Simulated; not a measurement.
In doubt: masses and optical values from hybrid runs of this build are listed as unsure (in some of the runs), which bears on the screening that GW takes from such a start.

The crystal is CsSnBr3 (Pm-3m).

The structure is cubic, space group Pm-3m (No. 221). Conventional cell: a = 5.839 Å, b = 5.839 Å, c = 5.839 Å, α = 90.00°, β = 90.00°, γ = 90.00°. Nearest to Cs lie 12 Br at 4.13 Å. Sn has 6 Br at 2.92 Å nearest. Br has 2 Sn at 2.92 Å and 4 Cs at 4.13 Å nearest. Farther neighbours and most contacts between anions are not listed.

```
Cs Sn Br
1.0
     5.83901    0.00000    0.00000
     0.00000    5.83901    0.00000
     0.00000    0.00000    5.83901
Cs Sn Br
1 1 3
Direct
  0.00000 0.00000 0.00000
  0.50000 0.50000 0.50000
  0.50000 0.00000 0.50000
  0.50000 0.50000 0.00000
  0.00000 0.50000 0.50000
```

The cell and positions are those that the Materials Project relaxed with its own functionals (PBE, PBE+U or r2SCAN), kept fixed. Spin-orbit coupling is left out unless a run names it. PAW set soft_2, made with PBE.

Gaps computed with an electronic-structure code without a self-energy: HSE06 0.93 eV, PBE0 1.52 eV and LDA 0.43 eV.

Q: Estimate the G0W0@HSE06 gap with 4×4×4 mesh, 1091 empty bands, screening to 180 eV, default PAW files.

About 1.49 eV: on its mesh the run moves the gap from 0.93 eV by +0.56 eV. Among the scalar-relativistic levels given, PBE0 is nearest (+0.03 eV). Bands and cutoff are finite, so the gap is not at the basis limit. The miss can reach some tenths of an eV and take either sign; the mesh is an error of its own. The 4×4×4 mesh is coarse for this cell (its supercell is 23 Å along the shortest edge). The RPA ε∞ on it, from the HSE06 start, is 8.71; such meshes misread the long-range screening, most where the gap is narrow. This is the ideal cubic cell; many perovskites, halides above all, are cubic only on average, and local tilts or off-centring can widen the gap. The many-body steps are scalar-relativistic: spin-orbit coupling is not in them.

Measured cost of this study's runs, whether or not they are used above (CsSnBr3, 5 atoms, k-mesh 4×4×4, cutoff 420 eV), all on 1 × NVIDIA H100 80GB HBM3 (shared by up to 6 runs) with 3 threads of AMD EPYC 7R13 (Zen 3), shared host:

| run | level | empty bands | screening cutoff | frequencies | wall time |
| --- | --- | --- | --- | --- | --- |
| SCF and bands | HSE06 | – | – | – | 12 s |
| G0W0 | HSE06 | 1091 | 180 eV | contour deformation | 2.7 min |
| SCF and bands | PBE0 | – | – | – | 28 s |
| SCF and bands | LDA | – | – | – | 7.6 s |

[Paths, hosts, dates, memory and timing lines, banners, echoed tables and standing remarks are left out of the program output.]

[Logs are printed without paths, hosts, clocks, repeated set-up lines and the standing remarks that a program may print on its own settings, such as how far it seeks lower states.]

[Runs of the session that timed out or met a known fault of the program may be left out.]

[Cells called generated may have been cut or substituted from an entry of the Crystallography Open Database or the Materials Project.]

[Hosts, paths, dates, database ids (printed as entryN), source tags and the programs' standing remarks are cut or masked in the printed files.]
